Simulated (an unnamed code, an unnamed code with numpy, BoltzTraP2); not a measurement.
# ThSeO: band edges against volume, part 2 of 2

Wanted: the band edges of ThSeO over a range of volumes.

unnamed code; DFT LDA, scalar-relativistic, plane waves, PAW.

So far, gap on the ground-state mesh (eV): step 2 (run at the given cell) 0.726; step 3 (curvature at the band edges) 0.726; step 5 (bands over the whole zone, V/V0 1.05) 0.914; step 6 (curvature at the band edges, V/V0 1.05) 0.914; step 9 (effective masses, V/V0 1.025) 0.808.

### 11. Band mesh and path, V/V0 0.975

input.yaml reads:

```yaml
crystal:
  lattice:
    - [3.9968843487, 0.0, 0.0]
    - [0.0, 3.9968843487, 0.0]
    - [0.0, 0.0, 6.9959936397]
  atoms:
    - { symbol: Th, position: [0.0, 0.5, 0.1870896837] }
    - { symbol: Th, position: [0.5, 0.0, 0.8129103163] }
    - { symbol: Se, position: [0.0, 0.5, 0.6368645561] }
    - { symbol: Se, position: [0.5, 0.0, 0.3631354439] }
    - { symbol: O, position: [0.0, 0.0, 0.0] }
    - { symbol: O, position: [0.5, 0.5, 0.0] }
kpoints:
  mp_grid: { grid: [8, 8, 4] }
  band_path:
    path:
      - [[0.0, 0.0, 0.0], [0.0, 0.5, 0.0], [0.5, 0.5, 0.0], [0.0, 0.0, 0.0], [0.0, 0.0, 0.5], [0.0, 0.5, 0.5], [0.5, 0.5, 0.5], [0.0, 0.0, 0.5]]
      - [[0.0, 0.5, 0.0], [0.0, 0.5, 0.5]]
      - [[0.5, 0.5, 0.0], [0.5, 0.5, 0.5]]
    npoints: 8
hamiltonian:
  xc: lda
scf:
  occupations: { method: gaussian, width: 0.01 }
  n_extra_bands: 12
output:
  eigenvalues: true
  boltztrap: { nscf_kmesh: [10, 10, 6] }
checkpoint:
  read: start.run
  write: ck
  compress: false
  write_wavefunctions: false
  write_every: 100000
```

Launch:

```bash
$ dft run input.yaml --threads 4 --pin off --max-ram 9216MiB --backend cpu --events-out ev --progress --plain --runs-dir out
```

Wall time 7.3 s (4 threads of Arm Neoverse V2, shared host); peak memory 0.54 GiB; 28 s of CPU time.

### 12. Curvature at the band edges, V/V0 0.975

input.yaml, the sections that differ from step 11:

```yaml
kpoints:
  mp_grid: { grid: [8, 8, 4] }
output:
  eigenvalues: true
  eigenstates:
    kpoints:
      - [0.0, 0.0, 0.0]
      - [0.005088991, 0.0, 0.0]
      - [0.0, 0.005088991, 0.0]
      - [0.0, 0.0, 0.008907576]
      - [0.00359846, 0.00359846, 0.0]
      - [0.00359846, -0.00359846, 0.0]
      - [0.00359846, 0.0, 0.006298607]
      - [0.00359846, 0.0, -0.006298607]
      [... 98 more points cut here ...]
# crystal, hamiltonian, scf, checkpoint: as in step 11
```

The job ended after 6.3 s (4 threads; peak memory 0.57 GiB).

Principal masses from central differences at 0.008 and 0.03 1/Å; none where several bands meet, where no mass tensor could be fitted or where the gap at the point is too small for a parabola. Band extrema:

| band | point | k1 | k2 | k3 | valleys in the zone | degeneracy | E - E_VBM (eV) | direct gap there (eV) | m1 (m_e) | m2 (m_e) | m3 (m_e) | DOS mass of one valley (m_e) | conductivity mass (m_e) | non-parabolicity (1/eV) |
| --- | --- | --- | --- | --- | --- | --- | --- | --- | --- | --- | --- | --- | --- | --- |
| conduction | Γ | 0 | 0 | 0 | 1 | 1 | 0.6164 | 0.6164 | 0.365 | 0.365 | 1.04 | 0.517 | 0.466 | - |
| valence | Γ | 0 | 0 | 0 | 1 | 2 | 0 | 0.6164 | - | - | - | - | - | - |

At V/V0 = 0.975 the gap is 0.62 eV, from Γ to Γ, against 0.81 eV (Γ to Γ) at 1.025.

### 13. Another volume, V/V0 0.95

The cell differs from the one that the last finished run ended in (a 3.997 → 3.970 Å, b 3.997 → 3.970 Å, c 6.996 → 6.911 Å).

input.yaml reads:

```yaml
crystal:
  lattice:
    - [3.9695460977, 0.0, 0.0]
    - [0.0, 3.9695460977, 0.0]
    - [0.0, 0.0, 6.9108244346]
  atoms:
    - { symbol: Th, position: [0.0, 0.5, 0.1853393609] }
    - { symbol: Th, position: [0.5, 0.0, 0.8146606391] }
    - { symbol: Se, position: [0.0, 0.5, 0.6384934241] }
    - { symbol: Se, position: [0.5, 0.0, 0.3615065759] }
    - { symbol: O, position: [0.0, 0.0, 0.0] }
    - { symbol: O, position: [0.5, 0.5, 0.0] }
kpoints:
  mp_grid: { grid: [8, 8, 4] }
hamiltonian:
  xc: lda
scf:
  occupations: { method: gaussian, width: 0.02 }
output:
  forces: true
  stress: true
  eigenvalues: true
relax:
  adjacent_minimum: "off"
  f_tol: 0.001
  max_steps: 60
  cell: { stress_tol: 0.02, fix: [volume] }
```

Wall time 19 s (4 threads); peak memory 0.56 GiB; 74 s of CPU time.

The steps of the relaxation:

| step | energy less that of the first step (eV) | largest force component (eV/Å) | pressure (GPa) | volume (Å³) |
| --- | --- | --- | --- | --- |
| 1 | 0.0000 | 0.5340 | 1.61 | 108.90 |
| 2 | 0.0352 | 1.0677 | -0.43 | 108.90 |
| 3 | -0.0150 | 0.0257 | 0.80 | 108.90 |
| 4 | -0.0150 | 0.0076 | 0.77 | 108.90 |
| 5 | -0.0150 | 0.0004 | 0.77 | 108.90 |
| 6* | -0.0150 | 0.0004 | 0.77 | 108.90 |

Relaxation steps marked * repeat the geometry before them on a plane-wave basis chosen anew for their cell, so energy and pressure can jump there. Relaxation step 2 was tried and not accepted.

Forces are held to the 16 operations that the run works with; a distortion that breaks them can't arise in this run.

| conventional cell, symmetrised | before | after | change |
| --- | --- | --- | --- |
| a (Å) | 3.970 | 3.970 | +0.0 % |
| b (Å) | 3.970 | 3.970 | +0.0 % |
| c (Å) | 6.911 | 6.910 | -0.0 % |
| volume (Å³/atom) | 18.15 | 18.15 | -0.0 % |

The atoms that moved most (Å, as changes of fractional coordinates times the final cell):

| atom | dx | dy | dz | length |
| --- | --- | --- | --- | --- |
| Th1 | 0.000 | 0.000 | 0.024 | 0.024 |
| Th2 | 0.000 | 0.000 | -0.024 | 0.024 |
| Se3 | 0.000 | 0.000 | -0.018 | 0.018 |
| Se4 | 0.000 | 0.000 | 0.018 | 0.018 |

Final coordinates:

```xyz
6
Lattice="3.9697 0.0000 0.0000 0.0000 3.9697 0.0000 0.0000 0.0000 6.9102" Properties=species:S:1:pos:R:3 pbc="T T T"
Th    0.0000    1.9849    1.3047
Th    1.9849    0.0000    5.6055
Se    0.0000    1.9849    4.3938
Se    1.9849    0.0000    2.5164
O     0.0000    0.0000    0.0000
O     1.9849    1.9849    0.0000
```

The relaxation ends with a largest force component of 4.2e-4 eV/Å.

### 14. Band mesh and path, V/V0 0.95

input.yaml reads:

```yaml
crystal:
  lattice:
    - [3.9697216822, 0.0, 0.0]
    - [0.0, 3.9697216822, 0.0]
    - [0.0, 0.0, 6.9102131036]
  atoms:
    - { symbol: Th, position: [0.0, 0.5, 0.1888062618] }
    - { symbol: Th, position: [0.5, 0.0, 0.8111937382] }
    - { symbol: Se, position: [0.0, 0.5, 0.6358442144] }
    - { symbol: Se, position: [0.5, 0.0, 0.3641557856] }
    - { symbol: O, position: [0.0, 0.0, 0.0] }
    - { symbol: O, position: [0.5, 0.5, 0.0] }
kpoints:
  mp_grid: { grid: [8, 8, 4] }
  band_path:
    path:
      - [[0.0, 0.0, 0.0], [0.0, 0.5, 0.0], [0.5, 0.5, 0.0], [0.0, 0.0, 0.0], [0.0, 0.0, 0.5], [0.0, 0.5, 0.5], [0.5, 0.5, 0.5], [0.0, 0.0, 0.5]]
      - [[0.0, 0.5, 0.0], [0.0, 0.5, 0.5]]
      - [[0.5, 0.5, 0.0], [0.5, 0.5, 0.5]]
    npoints: 8
hamiltonian:
  xc: lda
scf:
  occupations: { method: gaussian, width: 0.01 }
  n_extra_bands: 12
output:
  eigenvalues: true
  boltztrap: { nscf_kmesh: [10, 10, 6] }
checkpoint:
  read: start.run
  write: ck
  compress: false
  write_wavefunctions: false
  write_every: 100000
```

Run time: 7.3 s. Hardware: 4 threads; peak memory 0.53 GiB; 28 s of CPU time.

### 15. Curvature at the band edges, V/V0 0.95

input.yaml, the sections that differ from step 14:

```yaml
kpoints:
  mp_grid: { grid: [8, 8, 4] }
output:
  eigenvalues: true
  eigenstates:
    kpoints:
      - [0.0, 0.0, 0.0]
      - [0.005054407, 0.0, 0.0]
      - [0.0, 0.005054407, 0.0]
      - [0.0, 0.0, 0.008798357]
      - [0.003574005, 0.003574005, 0.0]
      - [0.003574005, -0.003574005, 0.0]
      - [0.003574005, 0.0, 0.006221378]
      - [0.003574005, 0.0, -0.006221378]
      [... 98 more points cut here ...]
# crystal, hamiltonian, scf, checkpoint: as in step 14
```

Wall time 6.3 s (4 threads); peak memory 0.56 GiB; 24 s of CPU time.

At V/V0 = 0.95 the gap is 0.52 eV, from Γ to Γ, against 0.62 eV (Γ to Γ) at 0.975.

### 16. The series

This step: DFT LDA, scalar-relativistic, plane waves, PAW (unnamed code with numpy post-processing).

Series, by row:

| V/V0 | pressure (GPa) | gap (eV) | VBM | CBM | electron conductivity mass (m_e) | hole conductivity mass (m_e) |
| --- | --- | --- | --- | --- | --- | --- |
| 1.05 | -9.04 | 0.9138 | Γ | Γ | 0.517 | 0.961 |
| 1.025 | -7.77 | 0.8082 | Γ | Γ | 0.501 | 0.587 |
| 1 | -5.74 | 0.7263 | Γ | Γ | 0.486 | 0.47 |
| 0.975 | -2.66 | 0.6164 | Γ | Γ | 0.466 | 0.437 |
| 0.95 | 0.77 | 0.5153 | Γ | Γ | 0.449 | 0.405 |

The gap by pressure:

| pressure (GPa) | gap (eV) |
| --- | --- |
| -9.04 | 0.914 |
| -7.77 | 0.808 |
| -5.74 | 0.726 |
| -2.66 | 0.616 |
| 0.77 | 0.515 |

### 17. What came out

```yaml
v_v0_first_and_last: 1.05 and 0.95
pressure_gpa_first_and_last: -9.04 and 0.77
gap_ev_first_and_last: 0.9138 and 0.5153
electron_conductivity_mass_m_e_first_and_last: 0.517 and 0.449
hole_conductivity_mass_m_e_first_and_last: 0.961 and 0.405
```

A parabola through the 4 points from -7.8 to 0.8 GPa with the conduction minimum at Γ gives a gap of 0.54 eV and a slope of -28 meV/GPa at zero pressure. The gap narrows with pressure over the whole range. A real crystal may change phase within this range. Semilocal functionals usually give gaps that are too small, and light masses that are too light along with them. Spin–orbit coupling is left out, which can shift and split bands of the heavier elements.

[Launcher and loader lines and one remark on files are left out of these logs.]

[Logs are printed without paths, hosts, clocks, repeated set-up lines and the standing remarks that a program may print on its own settings, such as how far it seeks lower states.]

[Hosts, paths, dates, database ids (printed as entryN), source tags and the programs' standing remarks are cut or masked in the printed files.]
